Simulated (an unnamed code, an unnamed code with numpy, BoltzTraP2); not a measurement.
# Band extrema and thermoelectric coefficients of BaO, part 3 of 3

Aim: where do the bands of BaO have their extrema, how heavy are electrons and holes, and what Seebeck coefficient follows?

unnamed code; DFT LDA, scalar-relativistic, plane waves, PAW.

So far, gap on the ground-state mesh (eV): step 2 (a first look on a coarse mesh) 2.40; step 3 (relaxation) 2.41; step 5 (tight relaxation) 2.41.

### Step 8. Boltzmann transport at constant relaxation time

The bands are interpolated by star functions and summed on a fine mesh. With rigid bands and one relaxation time τ, the Seebeck coefficient is free of τ and the conductivities scale with it.

This step: DFT LDA, scalar-relativistic, plane waves, PAW (unnamed code with numpy post-processing).

Numbers from this step:

```yaml
hole_density_of_states_mass_at_300_k: 4.14 m_e, all valleys
electron_density_of_states_mass_at_300_k: 1.15 m_e, all valleys; rough where light
gap_used: 2.365 eV
```

Rigid bands, constant relaxation time; rows that the mesh does not resolve are left out; y agrees with x. Transport, by row, the first 40 of 48 rows:

| T (K) | doping (cm^-3, + holes) | mu - E_VBM (eV) | S x (uV/K) | S z (uV/K) | sigma/tau x (1/(Ω m s)) | sigma/tau z (1/(Ω m s)) | kappa_e/tau x (W/(m K s)) | kappa_e/tau z (W/(m K s)) | S² sigma/tau x (W/(m K² s)) | S² sigma/tau z (W/(m K² s)) | R_H, B along z (cm³/C) | Lorenz number (1e-8 V²/K²) | conductivity mass (m_e) | minority/majority carriers | mean S with tau ~ 1/DOS (uV/K) |
| --- | --- | --- | --- | --- | --- | --- | --- | --- | --- | --- | --- | --- | --- | --- | --- |
| 300 | -1.00e21 | 2.644 | -38.5 | -41.5 | 4.03e19 | 5.27e19 | 2.87e14 | 3.78e14 | 5.96e10 | 9.06e10 | -0.00452 | 2.38 | 0.634 | 7.90e-46 | -17.4 |
| 300 | -3.00e20 | 2.496 | -78.2 | -78.1 | 1.34e19 | 1.69e19 | 9.00e13 | 1.15e14 | 8.22e10 | 1.03e11 | -0.0167 | 2.25 | 0.579 | 8.20e-43 | -46.7 |
| 300 | -1.00e20 | 2.422 | -138.6 | -136.1 | 4.67e18 | 5.98e18 | 2.88e13 | 3.72e13 | 8.97e10 | 1.11e11 | -0.0516 | 2.06 | 0.552 | 4.30e-41 | -97.7 |
| 300 | -3.00e19 | 2.373 | -226.3 | -222.7 | 1.42e18 | 1.86e18 | 8.27e12 | 1.07e13 | 7.29e10 | 9.21e10 | -0.173 | 1.93 | 0.539 | 9.60e-40 | -179.2 |
| 300 | -1.00e19 | 2.339 | -315.9 | -311.8 | 4.77e17 | 6.26e17 | 2.70e12 | 3.52e12 | 4.76e10 | 6.09e10 | -0.521 | 1.88 | 0.535 | 1.10e-38 | -266.2 |
| 300 | -3.00e18 | 2.306 | -417.7 | -413.5 | 1.43e17 | 1.89e17 | 8.05e11 | 1.05e12 | 2.50e10 | 3.23e10 | -1.74 | 1.86 | 0.533 | 1.30e-37 | -367.1 |
| 300 | -1.00e18 | 2.277 | -511.9 | -507.6 | 4.78e16 | 6.30e16 | 2.68e11 | 3.49e11 | 1.25e10 | 1.62e10 | -5.22 | 1.86 | 0.533 | 1.20e-36 | -460.9 |
| 300 | -1.00e17 | 2.217 | -710.1 | -705.8 | 4.78e15 | 6.30e15 | 2.67e10 | 3.49e10 | 2.41e9 | 3.14e9 | -52.2 | 1.86 | 0.533 | 1.20e-34 | -658.9 |
| 300 | 1.00e17 | 0.1979 | 902.1 | 909 | 1.91e15 | 3.49e15 | 1.18e10 | 2.08e10 | 1.56e9 | 2.88e9 | 63.3 | 2.02 | 1.16 | 1.20e-34 | 825.8 |
| 300 | 1.00e18 | 0.1384 | 703.7 | 710.6 | 1.91e16 | 3.49e16 | 1.18e11 | 2.08e11 | 9.47e9 | 1.76e10 | 6.33 | 2.02 | 1.16 | 1.20e-36 | 627.5 |
| 300 | 3.00e18 | 0.1099 | 609.2 | 616 | 5.74e16 | 1.05e17 | 3.53e11 | 6.25e11 | 2.13e10 | 3.97e10 | 2.11 | 2.02 | 1.16 | 1.30e-37 | 533.1 |
| 300 | 1.00e19 | 0.0786 | 505.8 | 512.6 | 1.91e17 | 3.49e17 | 1.18e12 | 2.08e12 | 4.89e10 | 9.17e10 | 0.633 | 2.02 | 1.16 | 1.20e-38 | 430.1 |
| 300 | 3.00e19 | 0.0495 | 412.1 | 418.7 | 5.73e17 | 1.05e18 | 3.52e12 | 6.24e12 | 9.73e10 | 1.84e11 | 0.211 | 2.02 | 1.16 | 1.30e-39 | 337.6 |
| 300 | 1.00e20 | 0.0162 | 311.8 | 317.6 | 1.90e18 | 3.50e18 | 1.17e13 | 2.08e13 | 1.85e11 | 3.53e11 | 0.0631 | 2.02 | 1.16 | 1.10e-40 | 240.6 |
| 300 | 3.00e20 | -0.0181 | 225.4 | 229.3 | 5.64e18 | 1.05e19 | 3.51e13 | 6.26e13 | 2.86e11 | 5.54e11 | 0.0209 | 2.03 | 1.16 | 9.40e-42 | 161 |
| 300 | 1.00e21 | -0.0672 | 143.5 | 142.4 | 1.82e19 | 3.48e19 | 1.17e14 | 2.12e14 | 3.75e11 | 7.05e11 | 0.00621 | 2.09 | 1.19 | 4.20e-43 | 87.9 |
| 600 | -1.00e21 | 2.633 | -75.7 | -80.5 | 3.93e19 | 5.18e19 | 5.25e14 | 7.03e14 | 2.25e11 | 3.36e11 | -0.00445 | 2.24 | 0.648 | 6.00e-23 | -36.3 |
| 600 | -3.00e20 | 2.477 | -139.9 | -142.2 | 1.30e19 | 1.66e19 | 1.59e14 | 2.11e14 | 2.54e11 | 3.35e11 | -0.0163 | 2.07 | 0.596 | 4.10e-21 | -93.4 |
| 600 | -1.00e20 | 2.388 | -218.5 | -218.8 | 4.47e18 | 5.72e18 | 5.19e13 | 6.88e13 | 2.13e11 | 2.74e11 | -0.0502 | 1.96 | 0.577 | 6.90e-20 | -166.8 |
| 600 | -3.00e19 | 2.313 | -315.8 | -315.2 | 1.36e18 | 1.74e18 | 1.53e13 | 2.04e13 | 1.35e11 | 1.73e11 | -0.169 | 1.91 | 0.569 | 9.80e-19 | -261.6 |
| 600 | -1.00e19 | 2.252 | -408.5 | -407.7 | 4.54e17 | 5.84e17 | 5.09e12 | 6.75e12 | 7.58e10 | 9.71e10 | -0.507 | 1.89 | 0.566 | 9.50e-18 | -353.5 |
| 600 | -3.00e18 | 2.189 | -511.6 | -510.6 | 1.36e17 | 1.76e17 | 1.52e12 | 2.02e12 | 3.57e10 | 4.58e10 | -1.69 | 1.88 | 0.565 | 1.10e-16 | -456.3 |
| 600 | -1.00e18 | 2.131 | -606.1 | -605.1 | 4.55e16 | 5.86e16 | 5.07e11 | 6.74e11 | 1.67e10 | 2.14e10 | -5.08 | 1.88 | 0.565 | 9.80e-16 | -550.7 |
| 600 | -1.00e17 | 2.012 | -804.4 | -803.4 | 4.55e15 | 5.86e15 | 5.07e10 | 6.73e10 | 2.94e9 | 3.78e9 | -50.8 | 1.88 | 0.565 | 9.90e-14 | -749 |
| 600 | 1.00e17 | 0.4638 | 1004 | 1005 | 1.75e15 | 3.26e15 | 1.79e10 | 3.39e10 | 1.76e9 | 3.30e9 | 62.5 | 1.72 | 1.25 | 9.90e-14 | 938.5 |
| 600 | 1.00e18 | 0.3447 | 805.5 | 806.3 | 1.75e16 | 3.26e16 | 1.79e11 | 3.39e11 | 1.13e10 | 2.12e10 | 6.25 | 1.72 | 1.25 | 9.90e-16 | 740.1 |
| 600 | 3.00e18 | 0.2879 | 710.8 | 711.7 | 5.24e16 | 9.79e16 | 5.38e11 | 1.02e12 | 2.65e10 | 4.96e10 | 2.08 | 1.72 | 1.25 | 1.10e-16 | 645.4 |
| 600 | 1.00e19 | 0.2255 | 607.1 | 608 | 1.75e17 | 3.26e17 | 1.79e12 | 3.39e12 | 6.44e10 | 1.21e11 | 0.625 | 1.72 | 1.25 | 9.80e-18 | 541.9 |
| 600 | 3.00e19 | 0.1684 | 512.7 | 513.5 | 5.24e17 | 9.79e17 | 5.37e12 | 1.02e13 | 1.38e11 | 2.58e11 | 0.208 | 1.72 | 1.25 | 1.10e-18 | 447.7 |
| 600 | 1.00e20 | 0.1049 | 409.7 | 410.4 | 1.74e18 | 3.26e18 | 1.79e13 | 3.39e13 | 2.93e11 | 5.49e11 | 0.0625 | 1.72 | 1.25 | 9.50e-20 | 345.7 |
| 600 | 3.00e20 | 0.0446 | 317.2 | 317.6 | 5.20e18 | 9.72e18 | 5.33e13 | 1.02e14 | 5.23e11 | 9.80e11 | 0.0208 | 1.72 | 1.26 | 9.90e-21 | 255.7 |
| 600 | 1.00e21 | -0.029 | 219.8 | 219.7 | 1.70e19 | 3.18e19 | 1.74e14 | 3.37e14 | 8.20e11 | 1.53e12 | 0.00622 | 1.74 | 1.29 | 7.10e-22 | 165.7 |
| 900 | -1.00e21 | 2.614 | -109.2 | -115.3 | 3.76e19 | 5.02e19 | 7.00e14 | 9.72e14 | 4.49e11 | 6.68e11 | -0.00437 | 2.1 | 0.674 | 3.80e-15 | -56.8 |
| 900 | -3.00e20 | 2.444 | -186.2 | -190.8 | 1.24e19 | 1.60e19 | 2.15e14 | 2.95e14 | 4.29e11 | 5.84e11 | -0.0158 | 1.98 | 0.622 | 1.10e-13 | -130.6 |
| 900 | -1.00e20 | 2.333 | -271.3 | -274.7 | 4.24e18 | 5.48e18 | 7.14e13 | 9.77e13 | 3.12e11 | 4.13e11 | -0.0486 | 1.91 | 0.606 | 1.40e-12 | -213.2 |
| 900 | -3.00e19 | 2.231 | -371.3 | -374.2 | 1.28e18 | 1.66e18 | 2.13e13 | 2.92e13 | 1.77e11 | 2.32e11 | -0.163 | 1.89 | 0.6 | 1.80e-11 | -312.2 |
| 900 | -1.00e19 | 2.143 | -464.9 | -467.6 | 4.30e17 | 5.55e17 | 7.10e12 | 9.72e12 | 9.29e10 | 1.21e11 | -0.491 | 1.88 | 0.598 | 1.60e-10 | -405.4 |
| 900 | -3.00e18 | 2.048 | -568.3 | -571 | 1.29e17 | 1.67e17 | 2.13e12 | 2.91e12 | 4.17e10 | 5.43e10 | -1.64 | 1.88 | 0.597 | 1.90e-9 | -508.7 |
| 900 | -1.00e18 | 1.963 | -662.9 | -665.5 | 4.30e16 | 5.56e16 | 7.10e11 | 9.71e11 | 1.89e10 | 2.46e10 | -4.92 | 1.88 | 0.597 | 1.70e-8 | -603.2 |
| 900 | -1.00e17 | 1.784 | -861.2 | -863.9 | 4.30e15 | 5.56e15 | 7.10e10 | 9.72e10 | 3.19e9 | 4.15e9 | -49.2 | 1.88 | 0.597 | 1.70e-6 | -801.5 |

Mean of the diagonal. The Seebeck coefficient by p-type doping:

| p-type doping (cm^-3) | 300 K (μV/K) | 600 K (μV/K) | 900 K (μV/K) |
| --- | --- | --- | --- |
| 1.0e17 | 904 | 1004 | 1052 |
| 1.0e18 | 706 | 806 | 853 |
| 3.0e18 | 611 | 711 | 759 |
| 1.0e19 | 508 | 607 | 655 |
| 3.0e19 | 414 | 513 | 560 |
| 1.0e20 | 314 | 410 | 457 |
| 3.0e20 | 227 | 317 | 363 |
| 1.0e21 | 143 | 220 | 262 |

The density of states has structure finer than the step of the table below, so its rows give means over 0.2 eV, whole bins alone (the curve runs from -1.5 to 3.86 eV). Peaks (eV: height): -1.04: 14.0, 3.76: 2.32.

Table of density of states by energy, zero at the valence-band maximum; means over each step:

energy (eV), density of states (states/eV/cell) and a bar:
```
     -1.4        6.8 ##################
     -1.2        7.7 ####################
     -1.0       11.7 ##############################
     -0.8        6.0 ###############
     -0.6        5.9 ###############
     -0.4        5.2 #############
     -0.2        3.7 ##########
      0.0        0.6 #
      0.2        0.0 
      0.4        0.0 
      0.6        0.0 
      0.8        0.0 
      1.0        0.0 
      1.2        0.0 
      1.4        0.0 
      1.6        0.0 
      1.8        0.0 
      2.0        0.0 
      2.2        0.0 
      2.4        0.1 
      2.6        0.4 #
      2.8        0.8 ##
      3.0        1.4 ####
      3.2        1.9 #####
      3.4        1.7 ####
      3.6        1.5 ####
```

Settings: bands on 18×18×10 points, 1426 star functions (5 a point), sums on 112×112×55; no shift of the gap.

The thermal density-of-states mass of electrons, 1.1 mₑ, agrees with 1.1 mₑ from the curvature and the valley count.

### Step 9. BoltzTraP2

BoltzTraP2 reads the same dense bands, as an independent check.

This step: DFT LDA, scalar-relativistic, plane waves, PAW; rigid bands, constant relaxation time (BoltzTraP2 26.3.1).

Started as:

```sh
$ btp2 -vv -n 2 interpolate -m 8 -e -0.2 -E 0.2 boltztrap.boltztrap
$ btp2 -vv -n 2 integrate interpolation.bt2 300:1000:300
```

Numbers of over 12 decimals in the logs are rounded to 6 here.

The program printed:

```text
[... loader messages cut ...]
INFO    │ successfully loaded a VASP calculation
INFO    │ Fermi energy: 0.391831
INFO    │ Number of independent second-order linear response tensors: 2
INFO    │ Nvalence (before BANDANA) = 32.0
INFO    │ BANDANA output
INFO    │ 10 0.262095 0.307113 True
INFO    │ 11 0.270245 0.307316 True
INFO    │ 12 0.293649 0.315333 True
INFO    │ 13 0.302977 0.325192 True
INFO    │ 14 0.306080 0.348369 True
INFO    │ 15 0.306080 0.348369 True
INFO    │ 16 0.435291 0.524862 True
INFO    │ 17 0.481162 0.536124 True
INFO    │ 18 0.500279 0.587388 True
INFO    │ 19 0.544655 0.621088 True
INFO    │ 20 0.544655 0.663663 True
INFO    │ 21 0.579312 0.667540 True
INFO    │ 22 0.579312 0.691658 True
INFO    │ 23 0.579312 0.691658 True
INFO    │ Nvalence (after BANDANA chops off low and high lying bands) = 12.0
INFO    │ there are 222 irreducible k points in the input
INFO    │ 1776 irreducible k points have been requested
INFO    │ 24 unique rotations
INFO    │ 42624 total k points in the sphere
INFO    │ 2106 irreducible k points have been generated
INFO    │ the interpolation took 0.32 s
INFO    │ about to save the results to <dir>
INFO    │ saving the results took 0.13 s
INFO    │ successfully loaded a BT2 calculation
INFO    │ Fermi energy: 0.391831
INFO    │ sucessfully loaded interpolation.bt2
INFO    │ rebuilding the bands took 0.711 s
INFO    │ computing the DOS took 0.592 s
INFO    │ smoothing the DOS took 0.000633 s
INFO    │ Temperatures: [300. 600. 900.]
INFO    │ Fermi level from DFT: 0.391831
INFO    │ Refined Fermi level: 0.391876
INFO    │ Intrinsic chemical potential for each T: [0.39187585 0.39187585 0.39187585]
INFO    │ Chemical potentials: [0.28843078 0.2889053  0.28937981 0.28985433 0.29032885 0.29080337
INFO    │  ...
INFO    │ computing the FD moments took 0.212 s
INFO    │ trace output file: interpolation.trace
INFO    │ conductivity/seebeck output file: interpolation.condtens
INFO    │ Hall coefficient output file: interpolation.halltens
INFO    │ JSON output file: interpolation.btj
```

The job ended after 5.4 s (2 threads of Arm Neoverse V2, shared host; peak memory 0.58 GiB; 6.4 s of CPU time).

Resolved: 1.6 or more steps of the interpolation mesh to the thermal or Fermi wavevector, and some 400 points in the thermal shell; interpolated between the rows of .condtens and .halltens to the stated doping; y agrees with x. Transport, by row:

| T (K) | doping (cm^-3, + holes) | mu - E_VBM (eV) | S x (uV/K) | S z (uV/K) | sigma/tau x (1/(Ω m s)) | sigma/tau z (1/(Ω m s)) | kappa_e/tau x (W/(m K s)) | kappa_e/tau z (W/(m K s)) | R_H xyz, B along z (cm³/C) | resolved by the mesh |
| --- | --- | --- | --- | --- | --- | --- | --- | --- | --- | --- |
| 300 | -1.00e21 | 2.644 | -40 | -39.4 | 4.03e19 | 5.29e19 | 2.86e14 | 3.85e14 | -0.00454 | yes |
| 300 | -3.00e20 | 2.497 | -79.8 | -81.5 | 1.35e19 | 1.68e19 | 9.03e13 | 1.16e14 | -0.0166 | no |
| 300 | -1.00e20 | 2.422 | -137.5 | -135.5 | 4.67e18 | 5.94e18 | 2.88e13 | 3.67e13 | -0.0514 | no |
| 300 | -3.00e19 | 2.372 | -226 | -223 | 1.41e18 | 1.82e18 | 8.26e12 | 1.07e13 | -0.175 | yes |
| 300 | -1.00e19 | 2.338 | -314.8 | -310.7 | 4.70e17 | 6.10e17 | 2.73e12 | 3.56e12 | -0.529 | yes |
| 300 | -1.00e18 | 2.276 | -509.9 | -505.2 | 4.71e16 | 6.15e16 | 2.72e11 | 3.56e11 | -5.29 | yes |
| 300 | 1.00e18 | 0.1381 | 704 | 709.3 | 1.94e16 | 3.55e16 | 1.16e11 | 2.08e11 | 6.25 | yes |
| 300 | 1.00e19 | 0.0783 | 506 | 511.4 | 1.94e17 | 3.55e17 | 1.16e12 | 2.09e12 | 0.624 | yes |
| 300 | 3.00e19 | 0.0493 | 412.2 | 417.6 | 5.80e17 | 1.06e18 | 3.49e12 | 6.27e12 | 0.208 | yes |
| 300 | 1.00e20 | 0.016 | 311.5 | 316.7 | 1.92e18 | 3.54e18 | 1.17e13 | 2.09e13 | 0.0623 | yes |
| 300 | 3.00e20 | -0.0182 | 224.7 | 228.6 | 5.68e18 | 1.06e19 | 3.51e13 | 6.26e13 | 0.0207 | yes |
| 300 | 1.00e21 | -0.0671 | 143.2 | 141.5 | 1.82e19 | 3.48e19 | 1.17e14 | 2.12e14 | 0.00619 | yes |
| 600 | -1.00e21 | 2.633 | -75.9 | -79.7 | 3.93e19 | 5.21e19 | 5.25e14 | 7.02e14 | -0.00446 | yes |
| 600 | -3.00e20 | 2.478 | -139.9 | -143.2 | 1.30e19 | 1.66e19 | 1.59e14 | 2.11e14 | -0.0162 | yes |
| 600 | -1.00e20 | 2.387 | -218.3 | -219.6 | 4.47e18 | 5.69e18 | 5.21e13 | 6.90e13 | -0.0501 | yes |
| 600 | -3.00e19 | 2.312 | -315.5 | -315.8 | 1.36e18 | 1.73e18 | 1.54e13 | 2.04e13 | -0.169 | yes |
| 600 | -1.00e19 | 2.252 | -408.1 | -408.1 | 4.53e17 | 5.79e17 | 5.11e12 | 6.78e12 | -0.508 | yes |
| 600 | -1.00e18 | 2.131 | -605.6 | -605.4 | 4.54e16 | 5.80e16 | 5.09e11 | 6.75e11 | -5.09 | yes |
| 600 | 1.00e18 | 0.3447 | 804.9 | 805.7 | 1.75e16 | 3.27e16 | 1.78e11 | 3.38e11 | 6.23 | yes |
| 600 | 1.00e19 | 0.2255 | 606.7 | 607.5 | 1.75e17 | 3.27e17 | 1.79e12 | 3.40e12 | 0.623 | yes |
| 600 | 3.00e19 | 0.1683 | 512.3 | 513 | 5.25e17 | 9.80e17 | 5.38e12 | 1.02e13 | 0.208 | yes |
| 600 | 1.00e20 | 0.1049 | 409.3 | 409.9 | 1.75e18 | 3.26e18 | 1.79e13 | 3.40e13 | 0.0622 | yes |
| 600 | 3.00e20 | 0.0446 | 316.8 | 317.2 | 5.20e18 | 9.72e18 | 5.34e13 | 1.02e14 | 0.0207 | yes |
| 600 | 1.00e21 | -0.029 | 219.5 | 219.5 | 1.70e19 | 3.18e19 | 1.75e14 | 3.38e14 | 0.00621 | yes |
| 900 | -1.00e21 | 2.613 | -109.2 | -114.8 | 3.76e19 | 5.03e19 | 6.99e14 | 9.71e14 | -0.00437 | yes |
| 900 | -3.00e20 | 2.444 | -186.2 | -191.2 | 1.24e19 | 1.61e19 | 2.15e14 | 2.93e14 | -0.0158 | yes |
| 900 | -1.00e20 | 2.333 | -271.1 | -275.2 | 4.24e18 | 5.47e18 | 7.15e13 | 9.74e13 | -0.0485 | yes |
| 900 | -3.00e19 | 2.23 | -371.2 | -374.7 | 1.28e18 | 1.66e18 | 2.14e13 | 2.91e13 | -0.163 | yes |
| 900 | -1.00e19 | 2.142 | -464.7 | -468.1 | 4.30e17 | 5.53e17 | 7.12e12 | 9.69e12 | -0.491 | yes |
| 900 | -1.00e18 | 1.962 | -662.6 | -665.9 | 4.30e16 | 5.54e16 | 7.10e11 | 9.65e11 | -4.91 | yes |
| 900 | 1.00e18 | 0.5742 | 851.8 | 855.1 | 1.60e16 | 3.00e16 | 2.04e11 | 4.08e11 | 6.24 | yes |
| 900 | 1.00e19 | 0.3955 | 653.5 | 656.8 | 1.60e17 | 3.00e17 | 2.05e12 | 4.09e12 | 0.624 | yes |
| 900 | 3.00e19 | 0.31 | 559 | 562.2 | 4.78e17 | 9.00e17 | 6.14e12 | 1.23e13 | 0.208 | yes |
| 900 | 1.00e20 | 0.2158 | 455.5 | 458.7 | 1.59e18 | 3.00e18 | 2.04e13 | 4.09e13 | 0.0624 | yes |
| 900 | 3.00e20 | 0.1279 | 361.6 | 364.9 | 4.75e18 | 8.94e18 | 6.11e13 | 1.22e14 | 0.0208 | yes |
| 900 | 1.00e21 | 0.0256 | 260.2 | 263.8 | 1.56e19 | 2.93e19 | 2.01e14 | 4.06e14 | 0.00622 | yes |

Where its mesh resolves the carriers it lies within 3 µV/K of the own sums, in the mean over directions.

### Step 10. Transport again, with the gap or the interpolation changed

Another number of star functions tests whether the interpolation has settled.

This step: DFT LDA, scalar-relativistic, plane waves, PAW (unnamed code with numpy post-processing).

Mean of the diagonal. The Seebeck coefficient by n-type doping:

| n-type doping (cm^-3) | 300 K (μV/K) | 600 K (μV/K) | 900 K (μV/K) |
| --- | --- | --- | --- |
| 1.0e17 | -709 | -804 | -862 |
| 1.0e18 | -510 | -606 | -664 |
| 3.0e18 | -416 | -511 | -569 |
| 1.0e19 | -315 | -408 | -466 |
| 3.0e19 | -225 | -316 | -372 |
| 1.0e20 | -138 | -219 | -272 |
| 3.0e20 | -78.1 | -141 | -188 |
| 1.0e21 | -39.5 | -77.3 | -111 |

Mean of the diagonal. Table of Seebeck coefficient by p-type doping:

| p-type doping (cm^-3) | 300 K (μV/K) | 600 K (μV/K) | 900 K (μV/K) |
| --- | --- | --- | --- |
| 1.0e17 | 904 | 1004 | 1052 |
| 1.0e18 | 706 | 806 | 853 |
| 3.0e18 | 612 | 711 | 759 |
| 1.0e19 | 508 | 608 | 655 |
| 3.0e19 | 414 | 513 | 560 |
| 1.0e20 | 314 | 410 | 457 |
| 3.0e20 | 227 | 317 | 363 |
| 1.0e21 | 143 | 220 | 262 |

Settings: bands on 18×18×10 points, 3274 star functions (12 a point), sums on 147×147×72; no shift of the gap.

For p-type 1e18 cm⁻³ at 900 K the Seebeck coefficient goes from 853 to 853 µV/K.

### Step 11. A request that does not fit

In this try the input is made faulty on purpose, to show what that does.

An input tried on the way.

This step: DFT LDA, scalar-relativistic, plane waves, PAW (unnamed code).

Input file input.yaml:

```yaml
crystal:
  lattice:
    - [3.7032111223, 2.799e-07, 0.0]
    - [-1.8516058035, 3.2070747675, 0.0]
    - [0.0, 0.0, 6.4720917579]
  atoms:
    - { symbol: Ba, position: [0.3333333333, 0.6666666667, 0.25] }
    - { symbol: Ba, position: [0.6666666667, 0.3333333333, 0.75] }
    - { symbol: O, position: [0.0, 0.0, 0.5] }
    - { symbol: O, position: [0.0, 0.0, 0.0] }
kpoints:
  mp_grid: { grid: [10, 10, 4] }
hamiltonian:
  xc: lda
scf:
  occupations: { method: fixed }
output:
  forces: true
  stress: true
  eigenvalues: true
phonons:
  electrical_resistivity: { temperatures: [300] }
  qmesh: [2, 2, 2]
```

Started as:

```sh
$ dft run input.yaml --threads 2 --pin off --max-ram 5120MiB --backend cpu --events-out ev --progress --plain --runs-dir out
```

The program printed:

```text
Error: phonons.electrical_resistivity with scf.occupations: <method: fixed | width below 1e-15 eV> — under fixed occupations no state is partly filled, and the resistivity is of the states about the Fermi level of a metal; use a smeared scf.occupations method, or remove phonons.electrical_resistivity
```

It took 0.02 s on 2 threads; peak memory 0.031 GiB.

The program refused the input before any cycle.

The program's message: “Error: phonons.electrical_resistivity with scf.occupations: <method: fixed | width below 1e-15 eV> — under fixed occupations no state is partly filled, and the resistivity is of the states about the F …”

The fault put into the input: a metal's resistivity asked of a crystal with a gap.

### Step 12. A request that does not fit

In this try the input is made faulty on purpose, to show what that does.

Edit input.yaml of step 11 so:

```diff
@@ -21,3 +21,3 @@
 phonons:
-  electrical_resistivity: { temperatures: [300] }
-  qmesh: [2, 2, 2]
+  method: dfpt
+  electron_phonon_deformation_potentials: {}
```

The program printed:

```text
Error: YAML parse error: error: line 23 column 43: missing field `window_half_width`
  --> <input>:23:43
   |
21 | phonons:
22 |   method: dfpt
23 |   electron_phonon_deformation_potentials: {}
   |                                           ^ missing field `window_half_width`
```

Run time: 0.02 s. Hardware: 2 threads; peak memory 0.022 GiB.

The program refused the input before any cycle.

The program's message: “Error: YAML parse error: error: line 23 column 43: missing field `window_half_width`
  --> <input>:23:43
   |
21 | phonons:
22 |   method: dfpt
23 |   electron_phonon_deformation_potentials: {}
   | …”

The fault put into the input: the export lacks its energy window, which has no default.

### Step 13. Results

- gap: 2.365 eV, indirect
- valence-band maximum: H
- conduction-band minimum: M
- electron masses (mₑ): 0.414, 0.43, 0.905
- electron valleys: 3
- hole valleys: 2
- hole masses along [100], from the top branch down (mₑ): 1.27, 1.27
- hole masses along [001], from the top branch down (mₑ): 0.793, 0.793
- Seebeck coefficient at 300 K, n-type 1e19 cm⁻³ (x, y, z): -316, -316, -312 µV/K
- Seebeck coefficient at 300 K, p-type 1e19 cm⁻³ (x, y, z): 506, 506, 513 µV/K

What this shows: BaO has an indirect gap of 2.37 eV at this level, from H to M, with conductivity masses of 0.51 mₑ (from the curvature) for electrons and 1.2 mₑ (thermal average) for holes. The conduction valley is anisotropic: its heaviest mass is 2.2 times its lightest. The valence top is 2-fold degenerate, so holes have several branches whose masses depend on direction. At 1e20 cm⁻³ and 300 K the power factor over τ is larger for holes, by a factor of 2.5; equal relaxation times are assumed, which favours heavy bands. BoltzTraP2 and the finer own interpolation differ by 0 µV/K in the median over 34 shared points, 2 at most. Between 1e17 and 1e18 cm⁻³ the Seebeck coefficient of holes falls by 198 µV/K, the (k/e) ln 10 = 198 µV/K a decade of a non-degenerate gas. Semilocal functionals usually give gaps that are too small, and light masses that are too light along with them. Spin–orbit coupling is left out, which can shift and split bands of the heavier elements.

[Launcher and loader lines and one remark on files are left out of these logs.]

[Logs are printed without paths, hosts, clocks, repeated set-up lines and the standing remarks that a program may print on its own settings, such as how far it seeks lower states.]

[Hosts, paths, dates, database ids (printed as entryN), source tags and the programs' standing remarks are cut or masked in the printed files.]
